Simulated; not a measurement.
**Charge state −1 of F_i (void) in SrO (Fm-3m)**

Wanted: the geometry of F_i (void) at charge −1 in SrO (Fm-3m), and the states that it brings. We take a cell of 54 host atoms with 1 F put in.

Calculated with an electronic-structure code; plane-wave PAW DFT, r2SCAN; relaxation and single points of a defect supercell at fixed charge in a uniform background.

## Step 1: The structure

The cell holds 55 atoms: 27 Sr, 27 O and 1 F. Its edges and angles: a = 10.947 Å, b = 10.947 Å, c = 10.947 Å, α = 60.0°, β = 60.0°, γ = 60.0°. It derives from SrO (space group Fm-3m). Nearest the centre at fractional (0.250, 0.250, 0.917): F55 at 0.00 Å, O26 at 2.23 Å, Sr1 at 2.23 Å, Sr11 at 2.23 Å, O20 at 2.23 Å, Sr23 at 2.23 Å, O8 at 2.23 Å, O30 at 2.23 Å. The cell carries charge −1.

Screening for the image-charge correction: ε∞ = 3.86, ε0 = 21.43, computed on the host (DFPT, PBEsol, on the r2SCAN cell), and a cell off the functional's own equilibrium shifts the ionic part.

The cell's shortest repeat is 10.9 Å.

## Step 2: Relaxing the atoms, r2SCAN

Each atom starts 0.05 Å or so off its site in a random direction: a symmetric start keeps its symmetry, and would miss off-centre moves and Jahn–Teller distortions. Forces are taken at one point at (¼, ¼, ¼). The cell holds 1 electron more than the neutral one, with a uniform background that keeps it neutral on the whole.

qm1.relax/input.yaml reads:

```yaml
crystal:
  lattice:
    - [0.0, 7.74040792, 7.74040792]
    - [7.74040792, 0.0, 7.74040792]
    - [7.74040792, 7.74040792, 0.0]
  atoms:
    - { symbol: Sr, position: [0.16666667, 0.16666667, 0.16666667] }
    - { symbol: O, position: [0.0, 0.0, 0.0] }
    - { symbol: Sr, position: [0.16666667, 0.16666667, 0.5] }
    - { symbol: O, position: [0.0, 0.0, 0.33333333] }
    - { symbol: Sr, position: [0.16666667, 0.16666667, 0.83333333] }
    - { symbol: O, position: [0.0, 0.0, 0.66666667] }
    - { symbol: Sr, position: [0.16666667, 0.5, 0.16666667] }
    - { symbol: O, position: [0.0, 0.33333333, 0.0] }
    - { symbol: Sr, position: [0.16666667, 0.5, 0.5] }
    - { symbol: O, position: [0.0, 0.33333333, 0.33333333] }
    - { symbol: Sr, position: [0.16666667, 0.5, 0.83333333] }
    - { symbol: O, position: [0.0, 0.33333333, 0.66666667] }
    - { symbol: Sr, position: [0.16666667, 0.83333333, 0.16666667] }
    - { symbol: O, position: [0.0, 0.66666667, 0.0] }
    - { symbol: Sr, position: [0.16666667, 0.83333333, 0.5] }
    - { symbol: O, position: [0.0, 0.66666667, 0.33333333] }
    - { symbol: Sr, position: [0.16666667, 0.83333333, 0.83333333] }
    - { symbol: O, position: [0.0, 0.66666667, 0.66666667] }
    - { symbol: Sr, position: [0.5, 0.16666667, 0.16666667] }
    - { symbol: O, position: [0.33333333, 0.0, 0.0] }
    - { symbol: Sr, position: [0.5, 0.16666667, 0.5] }
    - { symbol: O, position: [0.33333333, 0.0, 0.33333333] }
    - { symbol: Sr, position: [0.5, 0.16666667, 0.83333333] }
    - { symbol: O, position: [0.33333333, 0.0, 0.66666667] }
    - { symbol: Sr, position: [0.5, 0.5, 0.16666667] }
    - { symbol: O, position: [0.33333333, 0.33333333, 0.0] }
    - { symbol: Sr, position: [0.5, 0.5, 0.5] }
    - { symbol: O, position: [0.33333333, 0.33333333, 0.33333333] }
    - { symbol: Sr, position: [0.5, 0.5, 0.83333333] }
    - { symbol: O, position: [0.33333333, 0.33333333, 0.66666667] }
    - { symbol: Sr, position: [0.5, 0.83333333, 0.16666667] }
    - { symbol: O, position: [0.33333333, 0.66666667, 0.0] }
    - { symbol: Sr, position: [0.5, 0.83333333, 0.5] }
    - { symbol: O, position: [0.33333333, 0.66666667, 0.33333333] }
    - { symbol: Sr, position: [0.5, 0.83333333, 0.83333333] }
    - { symbol: O, position: [0.33333333, 0.66666667, 0.66666667] }
    - { symbol: Sr, position: [0.83333333, 0.16666667, 0.16666667] }
    - { symbol: O, position: [0.66666667, 0.0, 0.0] }
    - { symbol: Sr, position: [0.83333333, 0.16666667, 0.5] }
    - { symbol: O, position: [0.66666667, 0.0, 0.33333333] }
    - { symbol: Sr, position: [0.83333333, 0.16666667, 0.83333333] }
    - { symbol: O, position: [0.66666667, 0.0, 0.66666667] }
    - { symbol: Sr, position: [0.83333333, 0.5, 0.16666667] }
    - { symbol: O, position: [0.66666667, 0.33333333, 0.0] }
    - { symbol: Sr, position: [0.83333333, 0.5, 0.5] }
    - { symbol: O, position: [0.66666667, 0.33333333, 0.33333333] }
    - { symbol: Sr, position: [0.83333333, 0.5, 0.83333333] }
    - { symbol: O, position: [0.66666667, 0.33333333, 0.66666667] }
    - { symbol: Sr, position: [0.83333333, 0.83333333, 0.16666667] }
    - { symbol: O, position: [0.66666667, 0.66666667, 0.0] }
    - { symbol: Sr, position: [0.83333333, 0.83333333, 0.5] }
    - { symbol: O, position: [0.66666667, 0.66666667, 0.33333333] }
    - { symbol: Sr, position: [0.83333333, 0.83333333, 0.83333333] }
    - { symbol: O, position: [0.66666667, 0.66666667, 0.66666667] }
    - { symbol: F, position: [0.25, 0.25, 0.916667] }
  host:
    repeats: [3, 3, 3]
    atoms:
      - { symbol: Sr, position: [0.5, 0.5, 0.5] }
      - { symbol: O, position: [0.0, 0.0, 0.0] }
total_charge: -1
basis:
  ecutwfc: 500
  xc_grid: 2
hamiltonian:
  xc: r2scan
  pseudopotentials: { kind: paw, paw: { folder: soft_1 } }
kpoints:
  mp_grid: { grid: [1, 1, 1], shift: [0.25, 0.25, 0.25] }
scf:
  occupations: { method: fixed }
  max_iter: 100
output:
  forces: true
  charged_corrections:
    epsilon: 3.86
    static_epsilon: 21.43
    defect_position: [0.25, 0.25, 0.916667]
relax:
  f_tol: 0.02
  max_steps: 80
  random_displacement: { amplitude: 0.05, seed: 4597 }
checkpoint:
  write: "../qm1.relax.run"
  compress: false
  write_wavefunctions: true
  write_every: 100000
```

Launch:

```bash
dft run input.yaml --threads 4 --pin off --max-ram 7536MiB --backend cpu --events-out ev --progress --plain --runs-dir out
```

Numbers of over 12 decimals in the logs are rounded to 6 here.

The log of the run:

```text
[... repeated set-up lines and file paths are left out, and long positions are rounded to six places ...]
Engine: dft, aarch64-unknown-linux-gnu
Pseudopotentials: kind: paw
Pseudopotential: Sr, paw, valence charge 10, recommended cutoff 500 eV (meta_gga), soft_1/Sr.paw
Pseudopotential: O, paw, valence charge 6, recommended cutoff 500 eV (meta_gga), soft_1/O.paw
Pseudopotential: F, paw, valence charge 7, recommended cutoff 500 eV (meta_gga), soft_1/F.paw
Functional definition: r2SCAN
  parameter k0 = 0.174
  parameter k1 = 0.065
  parameter a1 = 4.9479
  exchange = r2scan_x(k0 = k0, k1 = k1, a1 = a1)
  correlation = r2scan_c
Crystal: 55 atoms, lattice volume = 927.516 Å³
Basis set: ecut = 500 eV, 23505 PW (Γ), exchange–correlation on 160×160×160 points (8 copies of the dense FFT grid, shifted against one another)
Bands: 275, of which v1, the nominal top of the filled ones, is band 220 counted from 1 (219 counted from 0)
Symmetry: 1 space group operations
k-points: 1
Non-local potential: Sr, projectors of the file, l = 0: 3, l = 1: 2, l = 2: 2
Non-local potential: O, projectors of the file, l = 0: 2, l = 1: 2, l = 2: 1
Non-local potential: F, projectors of the file, l = 0: 2, l = 1: 2, l = 2: 1
PAW form: soft (Blöchl's): semilocal exchange-correlation on the pseudo side does not see the compensation charge
PAW frozen core: Sr, regenerated for the run's functional (the file was generated under x = pbe(κ = 0.804, μ = 0.219515), c = pbe(β = 0.066725))
PAW frozen core: O, regenerated for the run's functional (the file was generated under x = pbe(κ = 0.804, μ = 0.219515), c = pbe(β = 0.066725))
PAW frozen core: F, regenerated for the run's functional (the file was generated under x = pbe(κ = 0.804, μ = 0.219515), c = pbe(β = 0.066725))
PAW one-centre angular grid: Sr, 302 points (default); XC on 160 Gauss nodes
PAW one-centre angular grid: O, 302 points (default); XC on 160 Gauss nodes
PAW one-centre angular grid: F, 302 points (default); XC on 160 Gauss nodes
Initial density: superposition of atomic densities (chi_scale 0.1, normalization cell, long waves kept (reshape's long-wave potential 0.50 eV rms))
Initial wavefunctions: pseudopotential atomic-orbital guess
Functional: x = r2scan, c = r2scan; τ floored in thin density (d = 2e-4 eV/Å³)
SCF iter   1: F=—  HF=-112255.116550 eV  |F-HF|=—  |Δ(HF+E_count)|=         —  Δρ=1.64e-1  dr2=4.29e2  dr2_τ=8.73e0  ethr=3.10e-3  ⟨swp⟩=14.0  Hψ=1328  notcnv=0  defer=54
preconditioner: auto → Resta (q_TF=auto, 2.409 Å⁻¹)  ε∞=3.3  [insulator: Δε(μ)=0.506 eV  Ē_g=15.847 eV  n_scr=228 (ndim 8)  ℏωp=24.0 eV  f_vac=0.000  ε∞_Penn≈3.3]
SCF iter   2: F=—  HF=-112258.671812 eV  |F-HF|=—  |Δ(HF+E_count)|=    3.56e0  Δρ=1.12e-1  dr2=9.36e1  dr2_τ=1.15e1  ethr=3.10e-3  ⟨swp⟩=8.0  Hψ=1270  notcnv=0  defer=51
SCF iter   3: F=—  HF=-112235.475206 eV  |F-HF|=—  |Δ(HF+E_count)|=    2.32e1  Δρ=5.31e-2  dr2=2.74e1  dr2_τ=8.09e-1  ethr=3.10e-3  ⟨swp⟩=7.0  Hψ=738  notcnv=0  defer=52
SCF iter   4: F=—  HF=-112228.807826 eV  |F-HF|=—  |Δ(HF+E_count)|=    6.67e0  Δρ=1.58e-2  dr2=2.75e0  dr2_τ=2.05e-1  ethr=3.10e-3  ⟨swp⟩=6.0  Hψ=713  notcnv=0  defer=51
SCF iter   5: F=—  HF=-112228.561887 eV  |F-HF|=—  |Δ(HF+E_count)|=   2.46e-1  Δρ=9.01e-3  dr2=6.41e-1  dr2_τ=7.05e-2  ethr=6.26e-4  ⟨swp⟩=5.0  Hψ=495  notcnv=0  defer=53
SCF iter   6: F=—  HF=-112228.489679 eV  |F-HF|=—  |Δ(HF+E_count)|=   7.22e-2  Δρ=1.60e-3  dr2=1.56e-2  dr2_τ=1.66e-3  ethr=1.46e-4  ⟨swp⟩=5.0  Hψ=435  notcnv=0  defer=53
SCF iter   7: F=—  HF=-112228.495749 eV  |F-HF|=—  |Δ(HF+E_count)|=   6.07e-3  Δρ=1.03e-3  dr2=8.54e-3  dr2_τ=4.33e-4  ethr=3.54e-6  ⟨swp⟩=4.0  Hψ=582  notcnv=0  defer=53
SCF iter   8: F=—  HF=-112228.496008 eV  |F-HF|=—  |Δ(HF+E_count)|=   2.60e-4  Δρ=3.86e-4  dr2=1.31e-3  dr2_τ=7.97e-5  ethr=1.94e-6  ⟨swp⟩=3.0  Hψ=505  notcnv=0  defer=53
SCF iter   9: F=—  HF=-112228.495733 eV  |F-HF|=—  |Δ(HF+E_count)|=   2.75e-4  Δρ=4.57e-5  dr2=3.95e-5  dr2_τ=2.69e-6  ethr=2.98e-7  ⟨swp⟩=3.0  Hψ=505  notcnv=0  defer=53
SCF iter  10: F=-112228.495727 eV  HF=-112228.495731 eV  |F-HF|=4.15e-6  |Δ(HF+E_count)|=   2.69e-6  Δρ=2.47e-5  dr2=6.28e-6  dr2_τ=5.23e-7  ethr=2.27e-9  ⟨swp⟩=7.0  Hψ=1025  notcnv=0
SCF 1 converged in 10 iterations: F = -112228.495727 eV  dr2 = 6.28e-6
  greatest PAW one-centre occupation: 0.989 electrons in one spin orbital (limit 2), on the Sr atom at site 0 (counted from 0), in its partial waves of l = 0
relax step   1: F+E_penalty+E_count = -112228.49572651 eV  Δ(F+E_penalty+E_count) = +0.000e0 eV  max|allowed force component| = 2.210e0 eV/Å  Δτ_max = 0.0000 Å  (10 SCF iters, dr2 threshold 1.00e-5 eV, accepted)
[... the SCF cycles and remarks between the steps are left out from here to the last step ...]
relax step   2: F+E_penalty+E_count = -112230.30418945 eV  Δ(F+E_penalty+E_count) = -1.808e0 eV  max|allowed force component| = 6.575e-1 eV/Å  Δτ_max = 0.1950 Å  (6 SCF iters, dr2 threshold 1.00e-4 eV, accepted)
relax step   3: F+E_penalty+E_count = -112230.66148653 eV  Δ(F+E_penalty+E_count) = -3.573e-1 eV  max|allowed force component| = 3.303e-1 eV/Å  Δτ_max = 0.1358 Å  (6 SCF iters, dr2 threshold 2.70e-5 eV, accepted)
relax step   4: F+E_penalty+E_count = -112230.74928914 eV  Δ(F+E_penalty+E_count) = -8.780e-2 eV  max|allowed force component| = 6.761e-2 eV/Å  Δτ_max = 0.0436 Å  (6 SCF iters, dr2 threshold 9.66e-6 eV, accepted)
SCF iter   1: F=—  HF=-112230.746672 eV  |F-HF|=—  |Δ(HF+E_count)|=         —  Δρ=3.38e-4  dr2=9.76e-4  dr2_τ=9.12e-3  ethr=2.17e-6  ⟨swp⟩=6.0  Hψ=725  notcnv=0  defer=53
SCF iter   2: F=—  HF=-112230.749168 eV  |F-HF|=—  |Δ(HF+E_count)|=   2.50e-3  Δρ=1.52e-4  dr2=1.77e-4  dr2_τ=1.55e-5  ethr=2.22e-7  ⟨swp⟩=2.0  Hψ=516  notcnv=0  defer=53
SCF iter   3: F=—  HF=-112230.749120 eV  |F-HF|=—  |Δ(HF+E_count)|=   4.87e-5  Δρ=6.40e-5  dr2=2.94e-5  dr2_τ=4.13e-6  ethr=4.02e-8  ⟨swp⟩=2.0  Hψ=420  notcnv=0  defer=53
SCF iter   4: F=—  HF=-112230.750869 eV  |F-HF|=—  |Δ(HF+E_count)|=   1.75e-3  Δρ=1.87e-5  dr2=2.14e-6  dr2_τ=2.84e-7  ethr=6.67e-9  ⟨swp⟩=2.0  Hψ=420  notcnv=0  defer=51
SCF iter   5: F=—  HF=-112230.750870 eV  |F-HF|=—  |Δ(HF+E_count)|=   9.67e-7  Δρ=7.17e-6  dr2=3.58e-7  dr2_τ=4.12e-8  ethr=4.87e-10  ⟨swp⟩=3.0  Hψ=446  notcnv=0  defer=52
SCF iter   6: F=-112230.750870 eV  HF=-112230.750870 eV  |F-HF|=4.21e-9  |Δ(HF+E_count)|=   2.05e-8  Δρ=1.88e-6  dr2=2.35e-8  dr2_τ=2.33e-9  ethr=2.27e-11  ⟨swp⟩=5.0  Hψ=1023  notcnv=0
SCF 5 converged in 6 iterations: F = -112230.750870 eV  dr2 = 2.35e-8
relax step   5: F+E_penalty+E_count = -112230.75086994 eV  Δ(F+E_penalty+E_count) = -1.581e-3 eV  max|allowed force component| = 7.157e-3 eV/Å  Δτ_max = 0.0085 Å  (6 SCF iters, accepted)
NSCF: frozen V_eff on 1 k-points
the band table was solved once a step of the walk had ended and its energy, with any forces and stress, was formed, with the checks that follow a solve (1440 applications of the Hamiltonian). They found nothing against the state; [...]
iter 1 solved again at ethr=5.40e-12 eV; its pass at ethr=3.10e-3 eV (dr2=2.37e-8 eV) is discarded
SCF iter   1: F=—  HF=-112230.750870 eV  |F-HF|=—  |Δ(HF+E_count)|=         —  Δρ=1.88e-6  dr2=2.35e-8  dr2_τ=2.34e-9  ethr=5.40e-12  ⟨swp⟩=3.0  Hψ=974  notcnv=0
SCF iter   2: F=-112230.750870 eV  HF=-112230.750870 eV  |F-HF|=2.69e-9  |Δ(HF+E_count)|=   6.69e-9  Δρ=1.02e-6  dr2=7.63e-9  dr2_τ=5.74e-10  ethr=5.35e-12  ⟨swp⟩=4.0  Hψ=776  notcnv=0
SCF 6 converged in 2 iterations: F = -112230.750870 eV  dr2 = 7.63e-9
NSCF: frozen V_eff on 1 k-points
the band table was solved once a step of the walk had ended and its energy, with any forces and stress, was formed, with the checks that follow a solve (973 applications of the Hamiltonian). They found nothing against the state; [...]
SCF converged after 2 iterations
Free energy (F): -112230.750870 eV
Harris-Foulkes:  -112230.750870 eV  (|F-HF|=2.69e-9)
Internal energy: -112230.750870 eV  (E = F + TS)
E sigma→0 (E₀):  -112230.750870 eV
Fermi energy:    7.713891 eV
--- Per-component energies (eV) ---
  E_band       = -1896.427947
  E_kinetic    = 11180.604799
  E_local      = -24578.199502  (includes V_loc(G=0)·N_el)
  E_nonlocal   = 7767.535436
  E_hartree    = 6666.773848
  E_xc         = -6518.594350
  E_vxc        = -7578.283157  (∫ρ·V_xc dr)
  E_paw        = -77870.228603  (= ΣΔE_a)
  E_vpaw       = -2457.107423  (= ΣTr[D̂ρ^β])
  E_aug_tail   = 0.007759  (compensation charges beyond the density's cutoff)
  E_vtau       = 435.466915  (kinetic-family band-sum trace: ∫τ·v_τ [+ j·A + Jᵃ·Aᵃ] dr)
  E_ewald      = -28873.813477
  E_core_change = -4.836779  (= ΣΔE_core)
  E_smearing   = -0.000000  (= −TS)
  E_closure    = -0.000000  (closes the sum)
  E_deformation_potential = -18.678744  (in the stress; not in F)
  Σ components = -112230.750870   (vs F -112230.750870, Δ=0.00e0)
--- Forces (eV/Å), atoms counted from 1 ---
  atom   1  Sr     0.00340772     0.00206979    -0.00592213
  atom   2  O      0.00068995     0.00092395     0.00062313
  [... 2 atoms left out ...]
  atom   5  Sr    -0.00294398    -0.00475674    -0.00462641
  [... 2 atoms left out ...]
  atom   8  O      0.00326349    -0.00295211    -0.00375702
  [... 1 atom left out ...]
  atom  10  O      0.00087923    -0.00068433     0.00085111
  atom  11  Sr     0.00408792    -0.00698075     0.00251380
  [... 8 atoms left out ...]
  atom  20  O      0.00078959    -0.00001167    -0.00035309
  [... 2 atoms left out ...]
  atom  23  Sr    -0.00574189     0.00412431     0.00394472
  [... 2 atoms left out ...]
  atom  26  O      0.00063935     0.00249240     0.00031991
  [... 3 atoms left out ...]
  atom  30  O     -0.00162461    -0.00031794     0.00094887
  [... 24 atoms left out ...]
  atom  55  F      0.00119760     0.00543374     0.00386133
  max |Σ_I F_I| component: 1.31e-2 eV/Å
--- Charged-cell corrections in eV (Makov–Payne, q = -1.000 e, ε = 21.430) ---
  F (periodic)     = -112230.750870  (uncorrected; the corrections below are reported, never added to it)
  E_corr1          = +0.099502  (monopole, q²α_M/2εL)
  F Makov-Payne    = -112230.651368  (F + E_corr1; no measured alignment; for a localised charge, not one spread in a band: unchecked)
  no potential alignment in this run, which stands beside a crystal: run the host's input off dft write-host-input, and read the two finished runs by dft place-levels (neither reads a slab, a wire or a sheet, whose cell leaves a vacuum)
--- Band table (eV) ---
  k-point 0: bands = ["-25.8414", "-25.8175", "-25.7916", "-25.7698", [... 267 left out ...] "15.7275", "15.7277", "15.8749", "15.9722"]
--- Relaxed structure (5 steps of the walk, 5 accepted, 0 SCFs on fresh bases) ---
  F+E_penalty+E_count = -112230.75086994 eV   max|allowed force component| = 7.157e-3 eV/Å
  atoms:
    - { symbol: Sr, position: [0.165264, 0.164856, 0.171664] }
    - { symbol: O, position: [-4.66866526323241e-5, -0.000461, -0.000708] }
    [... 2 atoms left out ...]
    - { symbol: Sr, position: [0.165260, 0.164773, 0.832363] }
    [... 2 atoms left out ...]
    - { symbol: O, position: [-0.034093, 0.344379, 0.011863] }
    [... 1 atom left out ...]
    - { symbol: O, position: [-8.612092894111356e-5, 0.331693, 0.335267] }
    - { symbol: Sr, position: [0.165285, 0.503927, 0.832507] }
    [... 8 atoms left out ...]
    - { symbol: O, position: [0.344795, -0.034561, 0.011849] }
    [... 2 atoms left out ...]
    - { symbol: Sr, position: [0.504331, 0.164846, 0.832470] }
    [... 2 atoms left out ...]
    - { symbol: O, position: [0.344713, 0.344393, 0.011874] }
    [... 3 atoms left out ...]
    - { symbol: O, position: [0.344697, 0.344284, 0.633154] }
    [... 24 atoms left out ...]
    - { symbol: F, position: [0.249873, 0.249507, 0.917266] }
```

The job ended after 97 s (4 threads of Arm Neoverse V2, shared host; peak memory 2.3 GiB; 6.3 min of CPU time).

The steps of the relaxation:

| step | energy less that of the first step (eV) | largest force component (eV/Å) |
| --- | --- | --- |
| 1 | 0.0000 | 2.2100 |
| 2 | -1.8085 | 0.6575 |
| 3 | -2.1658 | 0.3303 |
| 4 | -2.2536 | 0.0676 |
| 5 | -2.2551 | 0.0072 |

The atoms that moved most (Å, from the sites as typed, ahead of the random displacement, the mean shift of all atoms taken out):

| atom | dx | dy | dz | length |
| --- | --- | --- | --- | --- |
| O20 | -0.177 | 0.176 | -0.176 | 0.305 |
| O26 | 0.177 | 0.176 | 0.177 | 0.305 |
| O8 | 0.176 | -0.176 | -0.176 | 0.305 |
| O30 | -0.176 | -0.176 | 0.176 | 0.304 |
| Sr1 | 0.024 | 0.024 | -0.022 | 0.040 |
| Sr5 | -0.023 | -0.023 | -0.023 | 0.040 |
| Sr11 | 0.023 | -0.021 | 0.023 | 0.039 |
| Sr23 | -0.022 | 0.023 | 0.022 | 0.038 |

The largest force component ends at 0.0072 eV/Å, within the tolerance of 0.02 eV/Å. The energy fell by 2.26 eV, counted from the randomly displaced start.

Neighbours of F55 at the end:

| atom | distance (Å) |
| --- | --- |
| Sr5 | 2.272 |
| Sr1 | 2.274 |
| Sr11 | 2.274 |
| Sr23 | 2.274 |
| O8 | 2.538 |
| O20 | 2.539 |
| O30 | 2.539 |
| O26 | 2.541 |

(Continued in part 2 of 2.)

[Logs are printed without paths, hosts, clocks, repeated set-up lines and the standing remarks that a program may print on its own settings, such as how far it seeks lower states.]

[Hosts, paths, dates, database ids (printed as entryN), source tags and the programs' standing remarks are cut or masked in the printed files.]

[A defect's name tells the site on which it was built; relaxed atoms can leave that site.]

[For some hosts the program warned that the k-mesh of the response run may be too coarse for force constants and the static dielectric constant; such warnings are not shown here.]
